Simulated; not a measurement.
**The vacancy V_C in SiC (F-43m) at charge +2**

Aim: the structure, spin and electronic states of V_C in SiC (F-43m) with charge +2. The model is a cell of 64 host atoms with 1 C taken out.

Calculated with an electronic-structure code; plane-wave PAW DFT, r2SCAN; relaxation and single points of a defect supercell at fixed charge in a uniform background.

## Step 1: The starting structure

The cell holds 63 atoms: 32 Si and 31 C. Its edges and angles: a = 8.713 Å, b = 8.713 Å, c = 8.713 Å, α = 90.0°, β = 90.0°, γ = 90.0°. It derives from SiC (space group F-43m). Nearest the centre at fractional (0.375, 0.375, 0.375): Si11 at 1.89 Å, Si18 at 1.89 Å, Si56 at 1.89 Å, Si33 at 1.89 Å, C30 at 3.08 Å, C22 at 3.08 Å, C14 at 3.08 Å, C13 at 3.08 Å. The cell carries charge +2.

The host's dielectric constants go in as inputs: 7.06 for the electrons alone, 10.43 with the ions, computed on the host (DFPT, PBEsol, on the r2SCAN cell), and a cell off the functional's own equilibrium shifts the ionic part.

The cell's shortest repeat is 8.7 Å.

## Step 2: Relaxing the atoms, r2SCAN

Random displacements of about 0.05 Å break the site symmetry at the start, so that the relaxation can reach a distorted minimum if there is one. Forces are taken at one point at (¼, ¼, ¼). The cell holds 2 electrons fewer than the neutral one, with a uniform background that keeps it neutral on the whole.

qp2.relax/input.yaml

```yaml
crystal:
  lattice:
    - [8.71318497, 0.0, 0.0]
    - [0.0, 0.0, -8.71318497]
    - [0.0, 8.71318497, 0.0]
  atoms:
    - { symbol: Si, position: [0.0, 0.0, 0.0] }
    - { symbol: Si, position: [0.0, 0.25, 0.25] }
    - { symbol: Si, position: [0.25, 0.0, 0.25] }
    - { symbol: Si, position: [0.25, 0.25, 0.0] }
    - { symbol: C, position: [0.125, 0.125, 0.375] }
    - { symbol: C, position: [0.125, 0.375, 0.125] }
    - { symbol: C, position: [0.375, 0.125, 0.125] }
    - { symbol: Si, position: [0.0, 0.0, 0.5] }
    - { symbol: Si, position: [0.0, 0.25, 0.75] }
    - { symbol: Si, position: [0.25, 0.0, 0.75] }
    - { symbol: Si, position: [0.25, 0.25, 0.5] }
    - { symbol: C, position: [0.125, 0.125, 0.875] }
    - { symbol: C, position: [0.125, 0.375, 0.625] }
    - { symbol: C, position: [0.375, 0.125, 0.625] }
    - { symbol: C, position: [0.375, 0.375, 0.875] }
    - { symbol: Si, position: [0.0, 0.5, 0.0] }
    - { symbol: Si, position: [0.0, 0.75, 0.25] }
    - { symbol: Si, position: [0.25, 0.5, 0.25] }
    - { symbol: Si, position: [0.25, 0.75, 0.0] }
    - { symbol: C, position: [0.125, 0.625, 0.375] }
    - { symbol: C, position: [0.125, 0.875, 0.125] }
    - { symbol: C, position: [0.375, 0.625, 0.125] }
    - { symbol: C, position: [0.375, 0.875, 0.375] }
    - { symbol: Si, position: [0.0, 0.5, 0.5] }
    - { symbol: Si, position: [0.0, 0.75, 0.75] }
    - { symbol: Si, position: [0.25, 0.5, 0.75] }
    - { symbol: Si, position: [0.25, 0.75, 0.5] }
    - { symbol: C, position: [0.125, 0.625, 0.875] }
    - { symbol: C, position: [0.125, 0.875, 0.625] }
    - { symbol: C, position: [0.375, 0.625, 0.625] }
    - { symbol: C, position: [0.375, 0.875, 0.875] }
    - { symbol: Si, position: [0.5, 0.0, 0.0] }
    - { symbol: Si, position: [0.5, 0.25, 0.25] }
    - { symbol: Si, position: [0.75, 0.0, 0.25] }
    - { symbol: Si, position: [0.75, 0.25, 0.0] }
    - { symbol: C, position: [0.625, 0.125, 0.375] }
    - { symbol: C, position: [0.625, 0.375, 0.125] }
    - { symbol: C, position: [0.875, 0.125, 0.125] }
    - { symbol: C, position: [0.875, 0.375, 0.375] }
    - { symbol: Si, position: [0.5, 0.0, 0.5] }
    - { symbol: Si, position: [0.5, 0.25, 0.75] }
    - { symbol: Si, position: [0.75, 0.0, 0.75] }
    - { symbol: Si, position: [0.75, 0.25, 0.5] }
    - { symbol: C, position: [0.625, 0.125, 0.875] }
    - { symbol: C, position: [0.625, 0.375, 0.625] }
    - { symbol: C, position: [0.875, 0.125, 0.625] }
    - { symbol: C, position: [0.875, 0.375, 0.875] }
    - { symbol: Si, position: [0.5, 0.5, 0.0] }
    - { symbol: Si, position: [0.5, 0.75, 0.25] }
    - { symbol: Si, position: [0.75, 0.5, 0.25] }
    - { symbol: Si, position: [0.75, 0.75, 0.0] }
    - { symbol: C, position: [0.625, 0.625, 0.375] }
    - { symbol: C, position: [0.625, 0.875, 0.125] }
    - { symbol: C, position: [0.875, 0.625, 0.125] }
    - { symbol: C, position: [0.875, 0.875, 0.375] }
    - { symbol: Si, position: [0.5, 0.5, 0.5] }
    - { symbol: Si, position: [0.5, 0.75, 0.75] }
    - { symbol: Si, position: [0.75, 0.5, 0.75] }
    - { symbol: Si, position: [0.75, 0.75, 0.5] }
    - { symbol: C, position: [0.625, 0.625, 0.875] }
    - { symbol: C, position: [0.625, 0.875, 0.625] }
    - { symbol: C, position: [0.875, 0.625, 0.625] }
    - { symbol: C, position: [0.875, 0.875, 0.875] }
  host:
    repeats: [2, 2, 2]
    atoms:
      - { symbol: Si, position: [0.0, 0.0, 0.0] }
      - { symbol: Si, position: [0.0, 0.5, 0.5] }
      # ... 6 more atoms of the perfect host
total_charge: 2
basis:
  ecutwfc: 500
  xc_grid: 2
hamiltonian:
  xc: r2scan
  pseudopotentials: { kind: paw, paw: { folder: soft_1 } }
kpoints:
  mp_grid: { grid: [1, 1, 1], shift: [0.25, 0.25, 0.25] }
scf:
  occupations: { method: fixed }
  max_iter: 80
output:
  forces: true
  charged_corrections:
    epsilon: 7.06
    static_epsilon: 10.43
    defect_position: [0.375, 0.375, 0.375]
relax:
  f_tol: 0.02
  max_steps: 80
  random_displacement: { amplitude: 0.05, seed: 3982 }
checkpoint:
  write: "../qp2.relax.run"
  compress: false
  write_wavefunctions: true
  write_every: 100000
```

The run is started by

```console
$ dft run input.yaml --threads 4 --pin off --max-ram 7536MiB --backend cpu --events-out ev --progress --plain --runs-dir out
```

Numbers of over 12 decimals in the logs are rounded to 6 here.

The log of the run:

```text
[... repeated set-up lines and file paths are left out, and long positions are rounded to six places ...]
Engine: dft, aarch64-unknown-linux-gnu
Pseudopotentials: kind: paw
Pseudopotential: Si, paw, valence charge 4, recommended cutoff 500 eV (meta_gga), soft_1/Si.paw
Pseudopotential: C, paw, valence charge 4, recommended cutoff 500 eV (meta_gga), soft_1/C.paw
Functional definition: r2SCAN
  parameter k0 = 0.174
  parameter k1 = 0.065
  parameter a1 = 4.9479
  exchange = r2scan_x(k0 = k0, k1 = k1, a1 = a1)
  correlation = r2scan_c
Crystal: 63 atoms, lattice volume = 661.501 Å³
Basis set: ecut = 500 eV, 16831 PW (Γ), exchange–correlation on 128×128×128 points (8 copies of the dense FFT grid, shifted against one another)
Bands: 188, of which v1, the nominal top of the filled ones, is band 125 counted from 1 (124 counted from 0)
Symmetry: 1 space group operations
k-points: 1
Non-local potential: Si, projectors of the file, l = 0: 2, l = 1: 2, l = 2: 1
Non-local potential: C, projectors of the file, l = 0: 2, l = 1: 2, l = 2: 1
PAW form: soft (Blöchl's): semilocal exchange-correlation on the pseudo side does not see the compensation charge
PAW frozen core: Si, regenerated for the run's functional (the file was generated under x = pbe(κ = 0.804, μ = 0.219515), c = pbe(β = 0.066725))
PAW frozen core: C, regenerated for the run's functional (the file was generated under x = pbe(κ = 0.804, μ = 0.219515), c = pbe(β = 0.066725))
PAW one-centre angular grid: Si, 302 points (default); XC on 160 Gauss nodes
PAW one-centre angular grid: C, 302 points (default); XC on 219 of its mesh's 2255 points in the sphere
Initial density: superposition of atomic densities (chi_scale 0.1, normalization cell, long waves kept (reshape's long-wave potential 0.09 eV rms))
Initial wavefunctions: pseudopotential atomic-orbital guess
Functional: x = r2scan, c = r2scan; τ floored in thin density (d = 2e-4 eV/Å³)
SCF iter   1: F=—  HF=-28324.518328 eV  |F-HF|=—  |Δ(HF+E_count)|=         —  Δρ=1.36e-1  dr2=1.59e2  dr2_τ=1.65e1  ethr=3.10e-3  ⟨swp⟩=5.0  Hψ=654  notcnv=0  defer=61
preconditioner: auto → Resta (q_TF=auto, 2.320 Å⁻¹)  ε∞=3.9  [insulator: Δε(μ)=3.267 eV  Ē_g=13.460 eV  n_scr=146 (ndim 8)  ℏωp=22.8 eV  f_vac=0.000  ε∞_Penn≈3.9]
SCF iter   2: F=—  HF=-28284.373513 eV  |F-HF|=—  |Δ(HF+E_count)|=    4.01e1  Δρ=4.90e-2  dr2=1.51e1  dr2_τ=1.85e0  ethr=3.10e-3  ⟨swp⟩=5.0  Hψ=429  notcnv=0  defer=59
SCF iter   3: F=—  HF=-28285.194539 eV  |F-HF|=—  |Δ(HF+E_count)|=   8.21e-1  Δρ=1.90e-2  dr2=1.59e0  dr2_τ=5.25e-2  ethr=3.10e-3  ⟨swp⟩=3.0  Hψ=301  notcnv=0  defer=61
SCF iter   4: F=—  HF=-28285.522871 eV  |F-HF|=—  |Δ(HF+E_count)|=   3.28e-1  Δρ=1.86e-3  dr2=2.74e-2  dr2_τ=2.11e-3  ethr=6.35e-4  ⟨swp⟩=3.0  Hψ=258  notcnv=0  defer=61
SCF iter   5: F=—  HF=-28285.522855 eV  |F-HF|=—  |Δ(HF+E_count)|=   1.59e-5  Δρ=5.02e-4  dr2=2.32e-3  dr2_τ=1.20e-4  ethr=1.10e-5  ⟨swp⟩=3.0  Hψ=229  notcnv=0  defer=61
SCF iter   6: F=—  HF=-28285.523600 eV  |F-HF|=—  |Δ(HF+E_count)|=   7.45e-4  Δρ=1.36e-4  dr2=1.02e-4  dr2_τ=8.96e-6  ethr=9.27e-7  ⟨swp⟩=3.0  Hψ=315  notcnv=0  defer=61
SCF iter   7: F=—  HF=-28285.523636 eV  |F-HF|=—  |Δ(HF+E_count)|=   3.61e-5  Δρ=4.10e-5  dr2=1.44e-5  dr2_τ=1.41e-6  ethr=4.09e-8  ⟨swp⟩=2.0  Hψ=245  notcnv=0  defer=61
SCF iter   8: F=-28285.523635 eV  HF=-28285.523635 eV  |F-HF|=2.72e-7  |Δ(HF+E_count)|=   7.35e-7  Δρ=9.65e-6  dr2=8.00e-7  dr2_τ=7.04e-8  ethr=4.00e-9  ⟨swp⟩=4.0  Hψ=559  notcnv=0
SCF 1 converged in 8 iterations: F = -28285.523635 eV  dr2 = 8.00e-7
  greatest PAW one-centre occupation: 0.665 electrons in one spin orbital (limit 2), on the C atom at site 12 (counted from 0), in its partial waves of l = 0
relax step   1: F+E_penalty+E_count = -28285.52363503 eV  Δ(F+E_penalty+E_count) = +0.000e0 eV  max|allowed force component| = 2.211e0 eV/Å  Δτ_max = 0.0000 Å  (8 SCF iters, dr2 threshold 1.00e-5 eV, accepted)
[... the SCF cycles and remarks between the steps are left out from here to the last step ...]
relax step   2: F+E_penalty+E_count = -28287.45908656 eV  Δ(F+E_penalty+E_count) = -1.935e0 eV  max|allowed force component| = 1.242e0 eV/Å  Δτ_max = 0.1749 Å  (6 SCF iters, dr2 threshold 1.00e-4 eV, accepted)
relax step   3: F+E_penalty+E_count = -28288.00650575 eV  Δ(F+E_penalty+E_count) = -5.474e-1 eV  max|allowed force component| = 1.333e-1 eV/Å  Δτ_max = 0.0630 Å  (5 SCF iters, dr2 threshold 9.64e-5 eV, accepted)
relax step   4: F+E_penalty+E_count = -28288.01221855 eV  Δ(F+E_penalty+E_count) = -5.713e-3 eV  max|allowed force component| = 6.169e-2 eV/Å  Δτ_max = 0.0251 Å  (5 SCF iters, dr2 threshold 1.11e-6 eV, accepted)
relax step   5: F+E_penalty+E_count = -28288.01326357 eV  Δ(F+E_penalty+E_count) = -1.045e-3 eV  max|allowed force component| = 5.403e-2 eV/Å  Δτ_max = 0.0074 Å  (5 SCF iters, accepted)
relax step   6: F+E_penalty+E_count = -28288.01431347 eV  Δ(F+E_penalty+E_count) = -1.050e-3 eV  max|allowed force component| = 7.196e-3 eV/Å  Δτ_max = 0.0044 Å  (4 SCF iters, dr2 threshold 6.25e-7 eV, accepted)
iter 1 solved again at ethr=7.43e-11 eV; its pass at ethr=3.10e-3 eV (dr2=1.86e-7 eV) is discarded
SCF iter   1: F=—  HF=-28288.014313 eV  |F-HF|=—  |Δ(HF+E_count)|=         —  Δρ=5.99e-6  dr2=1.85e-7  dr2_τ=1.44e-8  ethr=7.43e-11  ⟨swp⟩=1.0  Hψ=438  notcnv=0  defer=58
SCF iter   2: F=-28288.014313 eV  HF=-28288.014313 eV  |F-HF|=3.45e-8  |Δ(HF+E_count)|=   5.02e-8  Δρ=3.57e-6  dr2=6.26e-8  dr2_τ=1.31e-9  ethr=4.00e-11  ⟨swp⟩=2.0  Hψ=555  notcnv=0
SCF 7 converged in 2 iterations: F = -28288.014313 eV  dr2 = 6.26e-8
relax step   7: F+E_penalty+E_count = -28288.01431350 eV  Δ(F+E_penalty+E_count) = -2.790e-8 eV  max|allowed force component| = 7.206e-3 eV/Å  Δτ_max = 0.0000 Å  (2 SCF iters, accepted)
NSCF: frozen V_eff on 1 k-points
the band table was solved once a step of the walk had ended and its energy, with any forces and stress, was formed, with the checks that follow a solve (1081 applications of the Hamiltonian). They found nothing against the state; [...]
iter 1 solved again at ethr=2.51e-11 eV; its pass at ethr=3.10e-3 eV (dr2=6.27e-8 eV) is discarded
SCF iter   1: F=—  HF=-28288.014313 eV  |F-HF|=—  |Δ(HF+E_count)|=         —  Δρ=3.58e-6  dr2=6.25e-8  dr2_τ=1.31e-9  ethr=2.51e-11  ⟨swp⟩=1.0  Hψ=525  notcnv=0
SCF iter   2: F=-28288.014314 eV  HF=-28288.014313 eV  |F-HF|=1.51e-8  |Δ(HF+E_count)|=   2.51e-8  Δρ=2.25e-6  dr2=2.51e-8  dr2_τ=3.69e-10  ethr=2.50e-11  ⟨swp⟩=3.0  Hψ=423  notcnv=0
SCF 8 converged in 2 iterations: F = -28288.014314 eV  dr2 = 2.51e-8
NSCF: frozen V_eff on 1 k-points
the band table was solved once a step of the walk had ended and its energy, with any forces and stress, was formed, with the checks that follow a solve (669 applications of the Hamiltonian). They found nothing against the state; [...]
SCF converged after 2 iterations
Free energy (F): -28288.014314 eV
Harris-Foulkes:  -28288.014313 eV  (|F-HF|=1.51e-8)
Internal energy: -28288.014314 eV  (E = F + TS)
E sigma→0 (E₀):  -28288.014314 eV
Fermi energy:    8.892701 eV
--- Per-component energies (eV) ---
  E_band       = 762.352091
  E_kinetic    = 4149.068291
  E_local      = -3161.594056  (includes V_loc(G=0)·N_el)
  E_nonlocal   = 1378.576401
  E_hartree    = 1092.851522
  E_xc         = -3173.493603
  E_vxc        = -3669.544875  (∫ρ·V_xc dr)
  E_paw        = -19733.706809  (= ΣΔE_a)
  E_vpaw       = -290.137990  (= ΣTr[D̂ρ^β])
  E_aug_tail   = 0.000467  (compensation charges beyond the density's cutoff)
  E_vtau       = 170.280372  (kinetic-family band-sum trace: ∫τ·v_τ [+ j·A + Jᵃ·Aᵃ] dr)
  E_ewald      = -8836.502677
  E_core_change = -3.213850  (= ΣΔE_core)
  E_smearing   = -0.000000  (= −TS)
  E_closure    = 0.000000  (closes the sum)
  E_deformation_potential = 35.786614  (in the stress; not in F)
  Σ components = -28288.014314   (vs F -28288.014314, Δ=0.00e0)
--- Forces (eV/Å), atoms counted from 1 ---
  atom   1  Si    -0.00086989     0.00089542    -0.00003482
  atom   2  Si     0.00011524     0.00378560    -0.00341697
  [... 2 atoms left out ...]
  atom   5  C     -0.00210659     0.00092453     0.00269428
  atom   6  C     -0.00078205    -0.00282725     0.00048684
  [... 4 atoms left out ...]
  atom  11  Si     0.00083230    -0.00532990    -0.00075464
  [... 1 atom left out ...]
  atom  13  C     -0.00213430     0.00305022    -0.00005155
  atom  14  C     -0.00081908     0.00279231     0.00153002
  [... 3 atoms left out ...]
  atom  18  Si     0.00107753     0.00206431     0.00202339
  [... 3 atoms left out ...]
  atom  22  C     -0.00067451    -0.00028666    -0.00083712
  [... 7 atoms left out ...]
  atom  30  C      0.00048144    -0.00163336     0.00208206
  [... 2 atoms left out ...]
  atom  33  Si    -0.00521996     0.00446662    -0.00227871
  [... 22 atoms left out ...]
  atom  56  Si     0.00467628     0.00620627    -0.00717253
  [... 7 atoms left out ...]
  max |Σ_I F_I| component: 7.30e-3 eV/Å
--- Charged-cell corrections in eV (Makov–Payne, q = +2.000 e, ε = 10.430) ---
  F (periodic)     = -28288.014314  (uncorrected; the corrections below are reported, never added to it)
  E_corr1          = +0.899136  (monopole, q²α_M/2εL)
  F Makov-Payne    = -28287.115177  (F + E_corr1; no measured alignment; for a localised charge, not one spread in a band: unchecked)
  no potential alignment in this run, which stands beside a crystal: run the host's input off dft write-host-input, and read the two finished runs by dft place-levels (neither reads a slab, a wire or a sheet, whose cell leaves a vacuum)
--- Band table (eV) ---
  k-point 0: bands = ["-6.5734", "-5.7991", "-5.7991", "-5.6740", [... 180 left out ...] "17.8606", "17.9083", "17.9246", "17.9247"]
--- Relaxed structure (7 steps of the walk, 7 accepted, 0 SCFs on fresh bases) ---
  F+E_penalty+E_count = -28288.01431350 eV   max|allowed force component| = 7.206e-3 eV/Å
  atoms:
    - { symbol: Si, position: [-0.000867, -2.316332605425921e-6, -0.000803] }
    - { symbol: Si, position: [-0.001571, 0.250338, 0.249539] }
    [... 2 atoms left out ...]
    - { symbol: C, position: [0.124875, 0.125735, 0.373173] }
    - { symbol: C, position: [0.124867, 0.373970, 0.124932] }
    [... 4 atoms left out ...]
    - { symbol: Si, position: [0.241511, 0.242380, 0.507378] }
    [... 1 atom left out ...]
    - { symbol: C, position: [0.125091, 0.376672, 0.623727] }
    - { symbol: C, position: [0.375815, 0.125956, 0.623721] }
    [... 3 atoms left out ...]
    - { symbol: Si, position: [0.241517, 0.508158, 0.241575] }
    [... 3 atoms left out ...]
    - { symbol: C, position: [0.375811, 0.624529, 0.125145] }
    [... 7 atoms left out ...]
    - { symbol: C, position: [0.373243, 0.624100, 0.623303] }
    [... 2 atoms left out ...]
    - { symbol: Si, position: [0.507331, 0.242344, 0.241534] }
    [... 22 atoms left out ...]
    - { symbol: Si, position: [0.508798, 0.509643, 0.508846] }
    [... 7 atoms left out ...]
```

Run time: 62 s. Hardware: 4 threads of Arm Neoverse V1, shared host; peak memory 1.3 GiB.

Relaxation path:

| step | energy less that of the first step (eV) | largest force component (eV/Å) |
| --- | --- | --- |
| 1 | 0.0000 | 2.2108 |
| 2 | -1.9355 | 1.2418 |
| 3 | -2.4829 | 0.1333 |
| 4 | -2.4886 | 0.0617 |
| 5 | -2.4896 | 0.0540 |
| 6 | -2.4907 | 0.0072 |
| 7 | -2.4907 | 0.0072 |

The atoms that moved most (Å, from the sites as typed, ahead of the random displacement, the mean shift of all atoms taken out):

| atom | dx | dy | dz | length |
| --- | --- | --- | --- | --- |
| Si56 | 0.082 | 0.082 | -0.082 | 0.142 |
| Si33 | 0.069 | -0.069 | 0.069 | 0.119 |
| Si11 | -0.068 | 0.069 | 0.068 | 0.119 |
| Si18 | -0.068 | -0.068 | -0.069 | 0.119 |
| C45 | -0.010 | -0.010 | 0.010 | 0.017 |
| C30 | -0.010 | -0.010 | 0.010 | 0.017 |
| Si9 | -0.006 | 0.007 | 0.014 | 0.017 |
| C52 | -0.010 | -0.010 | 0.010 | 0.017 |

The largest force component ends at 0.0072 eV/Å, within the tolerance of 0.02 eV/Å. The energy fell by 2.49 eV, counted from the randomly displaced start.

The atoms nearest to the centre after the run:

| atom | distance (Å) |
| --- | --- |
| Si33 | 2.004 |
| Si11 | 2.005 |
| Si18 | 2.013 |
| Si56 | 2.024 |
| C45 | 3.059 |
| C52 | 3.064 |
| C30 | 3.065 |
| C36 | 3.066 |
| C14 | 3.067 |
| C37 | 3.071 |
| C13 | 3.072 |
| C7 | 3.076 |
| C22 | 3.077 |
| C5 | 3.077 |
| C20 | 3.077 |
| C6 | 3.082 |

[end of part 1 of 2]

[Logs are printed without paths, hosts, clocks, repeated set-up lines and the standing remarks that a program may print on its own settings, such as how far it seeks lower states.]

[Hosts, paths, dates, database ids (printed as entryN), source tags and the programs' standing remarks are cut or masked in the printed files.]

[A defect's name tells the site on which it was built; relaxed atoms can leave that site.]

[For some hosts the program warned that the k-mesh of the response run may be too coarse for force constants and the static dielectric constant; such warnings are not shown here.]
